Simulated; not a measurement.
# SnO2 (P4_2/mnm): Te_O, q = −1

One charge state (−1) of a substitutional impurity in SnO2 (P4_2/mnm), run in a cell of 72 host atoms with 1 O taken out and 1 Te put in.

Program: an electronic-structure code. Level of theory: plane-wave PAW DFT, r2SCAN; relaxation and single points of a defect supercell at fixed charge in a uniform background. Results are calculated unless marked as measured.

**1. The starting structure**

The cell holds 72 atoms: 24 Sn, 47 O and 1 Te. Cell: a = 9.516 Å, b = 9.516 Å, c = 9.602 Å, α = 90.0°, β = 90.0°, γ = 90.0°. It derives from SnO2 (space group P4_2/mnm). Nearest the centre at fractional (0.403, 0.597, 0.500): Te28 at 0.00 Å, Sn25 at 2.06 Å, Sn62 at 2.07 Å, Sn68 at 2.07 Å, O45 at 2.61 Å, O65 at 2.92 Å, O71 at 2.92 Å, O30 at 2.92 Å. The cell carries charge −1.

Screening for the image-charge correction: ε∞ = (4.60, 4.60, 4.91), ε0 = (13.48, 13.48, 10.42), from a response run on this crystal (DFPT, PBEsol) at that run's own cell.

The cell's shortest repeat is 9.5 Å.

The total moment is held at 1 μB.

**2. Relaxing the atoms, r2SCAN**

Random displacements of about 0.05 Å break the site symmetry at the start, so that the relaxation can reach a distorted minimum if there is one. Forces are taken at one point at (¼, ¼, ¼). The cell holds 1 electron more than the neutral one, with a uniform background that keeps it neutral on the whole. The electron count is odd, so at least one spin is unpaired; this run locks the moment at 1 μB.

Contents of qm1_M1.relax/input.yaml:

```yaml
crystal:
  lattice:
    - [9.51550307, 0.0, 0.0]
    - [0.0, 9.51550307, 0.0]
    - [0.0, 0.0, 9.60204439]
  atoms:
    - { symbol: Sn, position: [0.25, 0.25, 0.16666667] }
    - { symbol: Sn, position: [0.0, 0.0, 0.0] }
    - { symbol: O, position: [0.09702862, 0.40297138, 0.16666667] }
    - { symbol: O, position: [0.40297138, 0.09702862, 0.16666667] }
    - { symbol: O, position: [0.15297138, 0.15297138, 0.0] }
    - { symbol: O, position: [0.34702862, 0.34702862, 0.0] }
    - { symbol: Sn, position: [0.25, 0.25, 0.5] }
    - { symbol: Sn, position: [0.0, 0.0, 0.33333333] }
    - { symbol: O, position: [0.09702862, 0.40297138, 0.5] }
    - { symbol: O, position: [0.40297138, 0.09702862, 0.5] }
    - { symbol: O, position: [0.15297138, 0.15297138, 0.33333333] }
    - { symbol: O, position: [0.34702862, 0.34702862, 0.33333333] }
    - { symbol: Sn, position: [0.25, 0.25, 0.83333333] }
    - { symbol: Sn, position: [0.0, 0.0, 0.66666667] }
    - { symbol: O, position: [0.09702862, 0.40297138, 0.83333333] }
    - { symbol: O, position: [0.40297138, 0.09702862, 0.83333333] }
    - { symbol: O, position: [0.15297138, 0.15297138, 0.66666667] }
    - { symbol: O, position: [0.34702862, 0.34702862, 0.66666667] }
    - { symbol: Sn, position: [0.25, 0.75, 0.16666667] }
    - { symbol: Sn, position: [0.0, 0.5, 0.0] }
    - { symbol: O, position: [0.09702862, 0.90297138, 0.16666667] }
    - { symbol: O, position: [0.40297138, 0.59702862, 0.16666667] }
    - { symbol: O, position: [0.15297138, 0.65297138, 0.0] }
    - { symbol: O, position: [0.34702862, 0.84702862, 0.0] }
    - { symbol: Sn, position: [0.25, 0.75, 0.5] }
    - { symbol: Sn, position: [0.0, 0.5, 0.33333333] }
    - { symbol: O, position: [0.09702862, 0.90297138, 0.5] }
    - { symbol: Te, position: [0.40297138, 0.59702862, 0.5] }
    - { symbol: O, position: [0.15297138, 0.65297138, 0.33333333] }
    - { symbol: O, position: [0.34702862, 0.84702862, 0.33333333] }
    - { symbol: Sn, position: [0.25, 0.75, 0.83333333] }
    - { symbol: Sn, position: [0.0, 0.5, 0.66666667] }
    - { symbol: O, position: [0.09702862, 0.90297138, 0.83333333] }
    - { symbol: O, position: [0.40297138, 0.59702862, 0.83333333] }
    - { symbol: O, position: [0.15297138, 0.65297138, 0.66666667] }
    - { symbol: O, position: [0.34702862, 0.84702862, 0.66666667] }
    - { symbol: Sn, position: [0.75, 0.25, 0.16666667] }
    - { symbol: Sn, position: [0.5, 0.0, 0.0] }
    - { symbol: O, position: [0.59702862, 0.40297138, 0.16666667] }
    - { symbol: O, position: [0.90297138, 0.09702862, 0.16666667] }
    - { symbol: O, position: [0.65297138, 0.15297138, 0.0] }
    - { symbol: O, position: [0.84702862, 0.34702862, 0.0] }
    - { symbol: Sn, position: [0.75, 0.25, 0.5] }
    - { symbol: Sn, position: [0.5, 0.0, 0.33333333] }
    - { symbol: O, position: [0.59702862, 0.40297138, 0.5] }
    - { symbol: O, position: [0.90297138, 0.09702862, 0.5] }
    - { symbol: O, position: [0.65297138, 0.15297138, 0.33333333] }
    - { symbol: O, position: [0.84702862, 0.34702862, 0.33333333] }
    - { symbol: Sn, position: [0.75, 0.25, 0.83333333] }
    - { symbol: Sn, position: [0.5, 0.0, 0.66666667] }
    - { symbol: O, position: [0.59702862, 0.40297138, 0.83333333] }
    - { symbol: O, position: [0.90297138, 0.09702862, 0.83333333] }
    - { symbol: O, position: [0.65297138, 0.15297138, 0.66666667] }
    - { symbol: O, position: [0.84702862, 0.34702862, 0.66666667] }
    - { symbol: Sn, position: [0.75, 0.75, 0.16666667] }
    - { symbol: Sn, position: [0.5, 0.5, 0.0] }
    - { symbol: O, position: [0.59702862, 0.90297138, 0.16666667] }
    - { symbol: O, position: [0.90297138, 0.59702862, 0.16666667] }
    - { symbol: O, position: [0.65297138, 0.65297138, 0.0] }
    - { symbol: O, position: [0.84702862, 0.84702862, 0.0] }
    - { symbol: Sn, position: [0.75, 0.75, 0.5] }
    - { symbol: Sn, position: [0.5, 0.5, 0.33333333] }
    - { symbol: O, position: [0.59702862, 0.90297138, 0.5] }
    - { symbol: O, position: [0.90297138, 0.59702862, 0.5] }
    - { symbol: O, position: [0.65297138, 0.65297138, 0.33333333] }
    - { symbol: O, position: [0.84702862, 0.84702862, 0.33333333] }
    - { symbol: Sn, position: [0.75, 0.75, 0.83333333] }
    - { symbol: Sn, position: [0.5, 0.5, 0.66666667] }
    - { symbol: O, position: [0.59702862, 0.90297138, 0.83333333] }
    - { symbol: O, position: [0.90297138, 0.59702862, 0.83333333] }
    - { symbol: O, position: [0.65297138, 0.65297138, 0.66666667] }
    - { symbol: O, position: [0.84702862, 0.84702862, 0.66666667] }
  host:
    repeats: [2, 2, 3]
    atoms:
      - { symbol: Sn, position: [0.5, 0.5, 0.5] }
      - { symbol: Sn, position: [0.0, 0.0, 0.0] }
      - { symbol: O, position: [0.19405723, 0.80594277, 0.5] }
      - { symbol: O, position: [0.80594277, 0.19405723, 0.5] }
      - { symbol: O, position: [0.30594277, 0.30594277, 0.0] }
      - { symbol: O, position: [0.69405723, 0.69405723, 0.0] }
total_charge: -1
basis:
  ecutwfc: 500
  xc_grid: 2
hamiltonian:
  xc: r2scan
  pseudopotentials: { kind: paw, paw: { folder: soft_1 } }
kpoints:
  mp_grid: { grid: [1, 1, 1], shift: [0.25, 0.25, 0.25] }
magnetization:
  spin_polarized: true
  initial_magnetization: 1
  spin_locking: { lock_magnetization: hard }
scf:
  occupations: { method: fixed }
  max_iter: 60
output:
  forces: true
  charged_corrections:
    epsilon: [4.6, 4.6, 4.91]
    static_epsilon: [13.48, 13.48, 10.42]
    defect_position: [0.402971, 0.597029, 0.5]
relax:
  f_tol: 0.02
  max_steps: 80
  random_displacement: { amplitude: 0.05, seed: 1165 }
checkpoint:
  write: "../qm1_M1.relax.run"
  compress: false
  write_wavefunctions: true
  write_every: 100000
```

Run with:

```console
$ dft run input.yaml --threads 4 --pin off --max-ram 15073MiB --backend cpu --events-out ev --progress --plain --runs-dir out
```

Numbers of over 12 decimals in the logs are rounded to 6 here.

The log of the run:

```text
[... repeated set-up lines and file paths are left out, and long positions are rounded to six places ...]
Warning: This run holds its total moment fixed (magnetization.spin_locking.lock_magnetization: hard) and mixes its density by anderson or broyden (scf.mixing.algorithm, typed or taken by auto). [...]
Engine: dft, aarch64-unknown-linux-gnu
Pseudopotentials: kind: paw
Pseudopotential: Sn, paw, valence charge 14, recommended cutoff 500 eV (meta_gga), soft_1/Sn.paw
Pseudopotential: O, paw, valence charge 6, recommended cutoff 500 eV (meta_gga), soft_1/O.paw
Pseudopotential: Te, paw, valence charge 16, recommended cutoff 500 eV (meta_gga), soft_1/Te.paw
Functional definition: r2SCAN
  parameter k0 = 0.174
  parameter k1 = 0.065
  parameter a1 = 4.9479
  exchange = r2scan_x(k0 = k0, k1 = k1, a1 = a1)
  correlation = r2scan_c
Crystal: 72 atoms, lattice volume = 869.415 Å³
Basis set: ecut = 500 eV, 22119 PW (Γ), exchange–correlation on 144×144×144 points (8 copies of the dense FFT grid, shifted against one another)
Bands: 390, of which v1, the nominal top of the filled ones, is band 318 counted from 1 (317 counted from 0)
Symmetry: 1 space group operations
k-points: 1
Non-local potential: Sn, projectors of the file, l = 0: 2, l = 1: 2, l = 2: 2, l = 3: 1
Non-local potential: O, projectors of the file, l = 0: 2, l = 1: 2, l = 2: 1
Non-local potential: Te, projectors of the file, l = 0: 2, l = 1: 2, l = 2: 2, l = 3: 1
PAW form: soft (Blöchl's): semilocal exchange-correlation on the pseudo side does not see the compensation charge
PAW frozen core: Sn, regenerated for the run's functional (the file was generated under x = pbe(κ = 0.804, μ = 0.219515), c = pbe(β = 0.066725))
PAW frozen core: O, regenerated for the run's functional (the file was generated under x = pbe(κ = 0.804, μ = 0.219515), c = pbe(β = 0.066725))
PAW frozen core: Te, regenerated for the run's functional (the file was generated under x = pbe(κ = 0.804, μ = 0.219515), c = pbe(β = 0.066725))
PAW one-centre angular grid: Sn, 590 points (default); XC on 160 Gauss nodes
PAW one-centre angular grid: O, 302 points (default); XC on 160 Gauss nodes
PAW one-centre angular grid: Te, 590 points (default); XC on 160 Gauss nodes
Initial density: superposition of atomic densities (chi_scale 0.1, normalization cell, long waves kept (reshape's long-wave potential 0.66 eV rms))
Starting moments: Σ|m| = 1 μB on 72 of 72 sites
Initial wavefunctions: pseudopotential atomic-orbital guess
Functional: x = r2scan, c = r2scan; τ floored in thin density (d = 2e-4 eV/Å³)
SCF iter   1: F=—  HF=-178630.145723 eV  |F-HF|=—  |Δ(HF+E_count)|=         —  Δρ=4.03e-2 (↑3.93e-2 ↓4.03e-2)  dr2=5.56e1  dr2_τ=1.50e0  dr2_m=5.59e-3  M=1.000 μB ∫|m|=1.015 μB  β_m=1.20  ethr=3.10e-3  ⟨swp⟩=8.0  Hψ=2710  notcnv=0  defer=136
preconditioner: auto → Resta (q_TF=auto, 2.589 Å⁻¹)  ε∞=3.2  [insulator: Δε(μ)=1.095 eV  Ē_g=21.037 eV  n_scr=250 (ndim 8)  ℏωp=31.5 eV  f_vac=0.000  ε∞_Penn≈3.2]
spin=Collinear: Resta preconditioning applied to the charge; magnetization (m = ρ↑ − ρ↓) channel mixes plain (no charge-response kernel on spin).
SCF iter   2: F=—  HF=-178625.809829 eV  |F-HF|=—  |Δ(HF+E_count)|=    4.34e0  Δρ=2.64e-2 (↑2.64e-2 ↓2.63e-2)  dr2=2.28e1  dr2_τ=1.18e-1  dr2_m=4.17e-4  M=1.000 μB ∫|m|=1.063 μB  β_m=1.20  ethr=3.10e-3  ⟨swp⟩=4.0  Hψ=1493  notcnv=0  defer=139  κ⁻¹=1.0e0(r=1)
SCF iter   3: F=—  HF=-178624.823773 eV  |F-HF|=—  |Δ(HF+E_count)|=   9.86e-1  Δρ=1.25e-2 (↑1.24e-2 ↓1.25e-2)  dr2=3.29e0  dr2_τ=4.07e-2  dr2_m=3.27e-4  M=1.000 μB ∫|m|=1.079 μB  β_m=1.20  ethr=3.10e-3  ⟨swp⟩=3.5  Hψ=2134  notcnv=0  defer=140  κ⁻¹=8.5e-2(r=2)
SCF iter   4: F=—  HF=-178624.943248 eV  |F-HF|=—  |Δ(HF+E_count)|=   1.19e-1  Δρ=6.34e-3 (↑6.34e-3 ↓6.30e-3)  dr2=5.94e-1  dr2_τ=1.46e-2  dr2_m=8.85e-5  M=1.000 μB ∫|m|=1.080 μB  β_m=1.20  ethr=5.18e-4  ⟨swp⟩=3.0  Hψ=1282  notcnv=0  defer=141  κ⁻¹=1.2e-2(r=3)
SCF iter   5: F=—  HF=-178625.020882 eV  |F-HF|=—  |Δ(HF+E_count)|=   7.76e-2  Δρ=1.67e-3 (↑1.67e-3 ↓1.65e-3)  dr2=7.98e-2  dr2_τ=9.27e-4  dr2_m=6.59e-5  M=1.000 μB ∫|m|=1.079 μB  β_m=1.20  ethr=9.35e-5  ⟨swp⟩=2.5  Hψ=1488  notcnv=0  defer=141  κ⁻¹=6.2e-4(r=4)
SCF iter   6: F=—  HF=-178625.044508 eV  |F-HF|=—  |Δ(HF+E_count)|=   2.36e-2  Δρ=9.43e-4 (↑9.00e-4 ↓9.43e-4)  dr2=2.33e-2  dr2_τ=4.24e-4  dr2_m=1.40e-4  M=1.000 μB ∫|m|=1.081 μB  β_m=1.20  ethr=1.26e-5  ⟨swp⟩=3.0  Hψ=1031  notcnv=0  defer=141  κ⁻¹=1.9e-4(r=5)
SCF iter   7: F=—  HF=-178625.044280 eV  |F-HF|=—  |Δ(HF+E_count)|=   2.28e-4  Δρ=2.80e-4 (↑2.80e-4 ↓2.75e-4)  dr2=1.46e-3  dr2_τ=3.36e-5  dr2_m=4.32e-6  M=1.000 μB ∫|m|=1.080 μB  β_m=1.20  ethr=3.67e-6  ⟨swp⟩=3.0  Hψ=1285  notcnv=0  defer=141  κ⁻¹=4.1e-5(r=6)
SCF iter   8: F=—  HF=-178625.045843 eV  |F-HF|=—  |Δ(HF+E_count)|=   1.56e-3  Δρ=1.50e-4 (↑1.50e-4 ↓1.49e-4)  dr2=5.37e-4  dr2_τ=8.31e-6  dr2_m=8.67e-7  M=1.000 μB ∫|m|=1.080 μB  β_m=1.20  ethr=2.31e-7  ⟨swp⟩=2.0  Hψ=1345  notcnv=0  defer=140  κ⁻¹=7.2e-6(r=7)
SCF iter   9: F=—  HF=-178625.045927 eV  |F-HF|=—  |Δ(HF+E_count)|=   8.40e-5  Δρ=6.25e-5 (↑6.25e-5 ↓6.00e-5)  dr2=8.31e-5  dr2_τ=1.00e-6  dr2_m=9.78e-7  M=1.000 μB ∫|m|=1.080 μB  β_m=1.20  ethr=8.46e-8  ⟨swp⟩=2.0  Hψ=1278  notcnv=0  defer=141  κ⁻¹=2.1e-6(r=8)
SCF iter  10: F=—  HF=-178625.045962 eV  |F-HF|=—  |Δ(HF+E_count)|=   3.55e-5  Δρ=1.96e-5 (↑1.89e-5 ↓1.96e-5)  dr2=1.01e-5  dr2_τ=8.14e-8  dr2_m=8.01e-8  M=1.000 μB ∫|m|=1.080 μB  β_m=1.20  ethr=1.31e-8  ⟨swp⟩=2.0  Hψ=1268  notcnv=0  defer=141  κ⁻¹=7.8e-7(r=8)
SCF iter  11: F=-178625.045958 eV  HF=-178625.045958 eV  |F-HF|=3.12e-7  |Δ(HF+E_count)|=   3.69e-6  Δρ=1.01e-5 (↑1.01e-5 ↓1.01e-5)  dr2=2.35e-6  dr2_τ=3.96e-8  dr2_m=9.94e-9  M=1.000 μB ∫|m|=1.080 μB  ethr=1.57e-9  ⟨swp⟩=4.0  Hψ=2683  notcnv=0
SCF 1 converged in 11 iterations: F = -178625.045958 eV  dr2 = 2.35e-6
  greatest PAW one-centre occupation: 0.999 electrons in one spin orbital (limit 2), on the Te atom at site 27 (counted from 0), in its partial waves of l = 2
relax step   1: F+E_penalty+E_count = -178625.04595809 eV  Δ(F+E_penalty+E_count) = +0.000e0 eV  max|allowed force component| = 2.131e1 eV/Å  Δτ_max = 0.0000 Å  (11 SCF iters, dr2 threshold 1.00e-5 eV, accepted)
[... the SCF cycles and remarks between the steps are left out from here to the last step ...]
relax step   2: F+E_penalty+E_count = -178633.15665868 eV  Δ(F+E_penalty+E_count) = -8.111e0 eV  max|allowed force component| = 7.668e0 eV/Å  Δτ_max = 0.1949 Å  (7 SCF iters, dr2 threshold 1.00e-4 eV, accepted)
[...]
SCF iter   1: F=—  HF=-178638.674043 eV  |F-HF|=—  |Δ(HF+E_count)|=         —  Δρ=1.06e-4 (↑1.05e-4 ↓1.06e-4)  dr2=1.83e-4  dr2_τ=5.08e-4  dr2_m=1.37e-7  M=1.000 μB ∫|m|=1.079 μB  β_m=1.20  ethr=3.57e-7  ⟨swp⟩=5.0  Hψ=1753  notcnv=0  defer=141
SCF iter   2: F=—  HF=-178638.674256 eV  |F-HF|=—  |Δ(HF+E_count)|=   2.13e-4  Δρ=6.98e-5 (↑6.98e-5 ↓6.97e-5)  dr2=7.73e-5  dr2_τ=1.15e-6  dr2_m=5.11e-9  M=1.000 μB ∫|m|=1.079 μB  β_m=1.20  ethr=2.89e-8  ⟨swp⟩=2.0  Hψ=1479  notcnv=0  defer=138  κ⁻¹=1.0e0(r=1)
SCF iter   3: F=—  HF=-178638.675317 eV  |F-HF|=—  |Δ(HF+E_count)|=   1.06e-3  Δρ=3.98e-5 (↑3.97e-5 ↓3.98e-5)  dr2=2.50e-5  dr2_τ=4.81e-7  dr2_m=1.09e-9  M=1.000 μB ∫|m|=1.079 μB  β_m=1.20  ethr=1.22e-8  ⟨swp⟩=2.0  Hψ=1274  notcnv=0  defer=137  κ⁻¹=3.0e-2(r=2)
SCF iter   4: F=—  HF=-178638.675323 eV  |F-HF|=—  |Δ(HF+E_count)|=   6.71e-6  Δρ=1.20e-5 (↑1.19e-5 ↓1.20e-5)  dr2=3.63e-6  dr2_τ=4.16e-8  dr2_m=4.31e-10  M=1.000 μB ∫|m|=1.079 μB  β_m=1.20  ethr=3.94e-9  ⟨swp⟩=2.0  Hψ=1278  notcnv=0  defer=137  κ⁻¹=1.1e-3(r=3)
SCF iter   5: F=—  HF=-178638.675325 eV  |F-HF|=—  |Δ(HF+E_count)|=   1.21e-6  Δρ=5.51e-6 (↑5.51e-6 ↓5.40e-6)  dr2=8.87e-7  dr2_τ=7.73e-9  dr2_m=5.34e-10  M=1.000 μB ∫|m|=1.079 μB  β_m=1.20  ethr=5.71e-10  ⟨swp⟩=2.0  Hψ=934  notcnv=0  defer=137  κ⁻¹=2.8e-4(r=4)
SCF iter   6: F=-178638.675325 eV  HF=-178638.675325 eV  |F-HF|=3.97e-8  |Δ(HF+E_count)|=   4.00e-8  Δρ=1.47e-6 (↑1.47e-6 ↓1.47e-6)  dr2=5.18e-8  dr2_τ=9.90e-10  dr2_m=5.10e-10  M=1.000 μB ∫|m|=1.079 μB  ethr=1.57e-11  ⟨swp⟩=3.0  Hψ=2982  notcnv=0
SCF 18 converged in 6 iterations: F = -178638.675325 eV  dr2 = 5.18e-8
relax step  18: F+E_penalty+E_count = -178638.67532464 eV  Δ(F+E_penalty+E_count) = -2.469e-5 eV  max|allowed force component| = 1.391e-2 eV/Å  Δτ_max = 0.0036 Å  (6 SCF iters, accepted)
NSCF: frozen V_eff on 1 k-points
the band table was solved once a step of the walk had ended and its energy, with any forces and stress, was formed, with the checks that follow a solve (3376 applications of the Hamiltonian). They found nothing against the state; [...]
iter 1 solved again at ethr=8.16e-12 eV; its pass at ethr=3.10e-3 eV (dr2=5.18e-8 eV) is discarded
SCF iter   1: F=—  HF=-178638.675325 eV  |F-HF|=—  |Δ(HF+E_count)|=         —  Δρ=1.47e-6 (↑1.47e-6 ↓1.47e-6)  dr2=5.18e-8  dr2_τ=9.91e-10  dr2_m=5.10e-10  M=1.000 μB ∫|m|=1.079 μB  β_m=1.20  ethr=8.16e-12  ⟨swp⟩=1.0  Hψ=2168  notcnv=0
SCF iter   2: F=-178638.675325 eV  HF=-178638.675325 eV  |F-HF|=2.66e-8  |Δ(HF+E_count)|=   2.34e-8  Δρ=1.05e-6 (↑1.05e-6 ↓1.05e-6)  dr2=2.73e-8  dr2_τ=4.39e-10  dr2_m=1.53e-11  M=1.000 μB ∫|m|=1.079 μB  ethr=8.15e-12  ⟨swp⟩=3.0  Hψ=1713  notcnv=0
SCF 19 converged in 2 iterations: F = -178638.675325 eV  dr2 = 2.73e-8
NSCF: frozen V_eff on 1 k-points
the band table was solved once a step of the walk had ended and its energy, with any forces and stress, was formed, with the checks that follow a solve (2455 applications of the Hamiltonian). They found nothing against the state; [...]
SCF converged after 2 iterations
Stability not checked: this state was not tested for a lower state beside it, because the mixer in use, unlike msr1, does not test its closes by its own steps (another_mixer; see scf.mixing.algorithm and scf.lower_state_search)
Magnetization: 1.0000 μB (318.0000 up, 317.0000 down)
Absolute magnetization: 1.0638 μB (∫|ρ↑−ρ↓|, with the PAW one-centre terms)
Spin contamination: 0.0002 ħ² per cell (⟨S²⟩ above its minimum at these occupations)
Per-site moments (μB) at R_I (Å): [(0.00617123, 0.838204), (0.00613955, 0.838177), (0.0070275, 0.839367), [... 69 left out ...]
Free energy (F): -178638.675325 eV
Harris-Foulkes:  -178638.675325 eV  (|F-HF|=2.66e-8)
Internal energy: -178638.675325 eV  (E = F + TS)
E sigma→0 (E₀):  -178638.675325 eV
Fermi energy:    12.306520 (↑ 12.306520, ↓ 10.721755) eV
--- Per-component energies (eV) ---
  E_band       = -1892.738896
  E_kinetic    = 12314.814653
  E_local      = -38684.290541  (includes V_loc(G=0)·N_el)
  E_nonlocal   = 6000.198273
  E_hartree    = 17852.615768
  E_xc         = -6224.197207
  E_vxc        = -6954.884743  (∫ρ·V_xc dr)
  E_paw        = -118051.339077  (= ΣΔE_a)
  E_vpaw       = -10708.605586  (= ΣTr[D̂ρ^β])
  E_aug_tail   = 0.015017  (compensation charges beyond the density's cutoff)
  E_vtau       = 434.782105  (kinetic-family band-sum trace: ∫τ·v_τ [+ j·A + Jᵃ·Aᵃ] dr)
  E_ewald      = -51862.923561
  E_core_change = 16.431349  (= ΣΔE_core)
  E_smearing   = -0.000000  (= −TS)
  E_closure    = 0.000000  (closes the sum)
  E_deformation_potential = -18.070604  (in the stress; not in F)
  Σ components = -178638.675325   (vs F -178638.675325, Δ=0.00e0)
--- Forces (eV/Å), atoms counted from 1 ---
  atom   1  Sn    -0.00160774     0.00019905    -0.00044862
  atom   2  Sn    -0.00022923     0.00047449    -0.00024866
  [... 22 atoms left out ...]
  atom  25  Sn     0.00110100    -0.00348988     0.00034477
  [... 2 atoms left out ...]
  atom  28  Te    -0.01392024    -0.00502807     0.00174832
  atom  29  O      0.00139245     0.00096324     0.00501888
  [... 5 atoms left out ...]
  atom  35  O      0.00148739     0.00087248    -0.00467875
  atom  36  O      0.00114261    -0.00279200    -0.00135108
  [... 8 atoms left out ...]
  atom  45  O      0.00571869    -0.00751944     0.00027661
  [... 16 atoms left out ...]
  atom  62  Sn     0.00149754    -0.00174291    -0.00130857
  [... 2 atoms left out ...]
  atom  65  O     -0.00105716     0.00139463    -0.00383961
  [... 2 atoms left out ...]
  atom  68  Sn     0.00144295    -0.00242909     0.00218866
  [... 2 atoms left out ...]
  atom  71  O     -0.00035630     0.00135025     0.00320535
  [... 1 atom left out ...]
  max |Σ_I F_I| component: 1.10e-3 eV/Å
--- Charged-cell corrections in eV (Makov–Payne, q = -1.000 e, ε = [13.480, 13.480, 10.420]) ---
  F (periodic)     = -178638.675325  (uncorrected; the corrections below are reported, never added to it)
  E_corr1          = +0.171879  (monopole, q²α_M/2ε̄L, of the cell on which ε is isotropic)
  F Makov-Payne    = -178638.503445  (F + E_corr1; no measured alignment; for a localised charge, not one spread in a band: unchecked)
  no potential alignment in this run, which stands beside a crystal: run the host's input off dft write-host-input, and read the two finished runs by dft place-levels (neither reads a slab, a wire or a sheet, whose cell leaves a vacuum)
--- Band table (eV) ---
  k-point 0 ↑: bands = ["-26.0277", "-26.0221", "-25.9623", "-25.8833", [... 382 left out ...] "21.1475", "21.2214", "21.2455", "21.3301"]
  k-point 0 ↓: bands = ["-26.0233", "-26.0180", "-25.9539", "-25.8729", [... 382 left out ...] "21.1851", "21.2585", "21.2830", "21.3667"]
--- Relaxed structure (18 steps of the walk, 17 accepted, 0 SCFs on fresh bases) ---
  F+E_penalty+E_count = -178638.67532464 eV   max|allowed force component| = 1.391e-2 eV/Å
  atoms:
    - { symbol: Sn, position: [0.253357, 0.246935, 0.164607] }
    - { symbol: Sn, position: [0.001559, -0.001431, 4.9333649513159053e-5] }
    [... 22 atoms left out ...]
    - { symbol: Sn, position: [0.149068, 0.721541, 0.499900] }
    [... 2 atoms left out ...]
    - { symbol: Te, position: [0.419032, 0.681905, 0.499958] }
    - { symbol: O, position: [0.137466, 0.645269, 0.307619] }
    [... 5 atoms left out ...]
    - { symbol: O, position: [0.137255, 0.645472, 0.692251] }
    - { symbol: O, position: [0.333531, 0.867941, 0.681012] }
    [... 8 atoms left out ...]
    - { symbol: O, position: [0.595826, 0.391057, 0.500011] }
    [... 16 atoms left out ...]
    - { symbol: Sn, position: [0.508467, 0.488634, 0.325550] }
    [... 2 atoms left out ...]
    - { symbol: O, position: [0.679296, 0.639222, 0.334634] }
    [... 2 atoms left out ...]
    - { symbol: Sn, position: [0.508320, 0.488585, 0.674527] }
    [... 2 atoms left out ...]
    - { symbol: O, position: [0.679019, 0.639376, 0.665328] }
    [... 1 atom left out ...]
```

Run time: 20 min. Hardware: 4 threads of Arm Neoverse V1, shared host; peak memory 5 GiB.

(Continued in part 2 of 2.)

[Logs are printed without paths, hosts, clocks, repeated set-up lines and the standing remarks that a program may print on its own settings, such as how far it seeks lower states.]

[Hosts, paths, dates, database ids (printed as entryN), source tags and the programs' standing remarks are cut or masked in the printed files.]

[A defect's name tells the site on which it was built; relaxed atoms can leave that site.]

[For some hosts the program warned that the k-mesh of the response run may be too coarse for force constants and the static dielectric constant; such warnings are not shown here.]
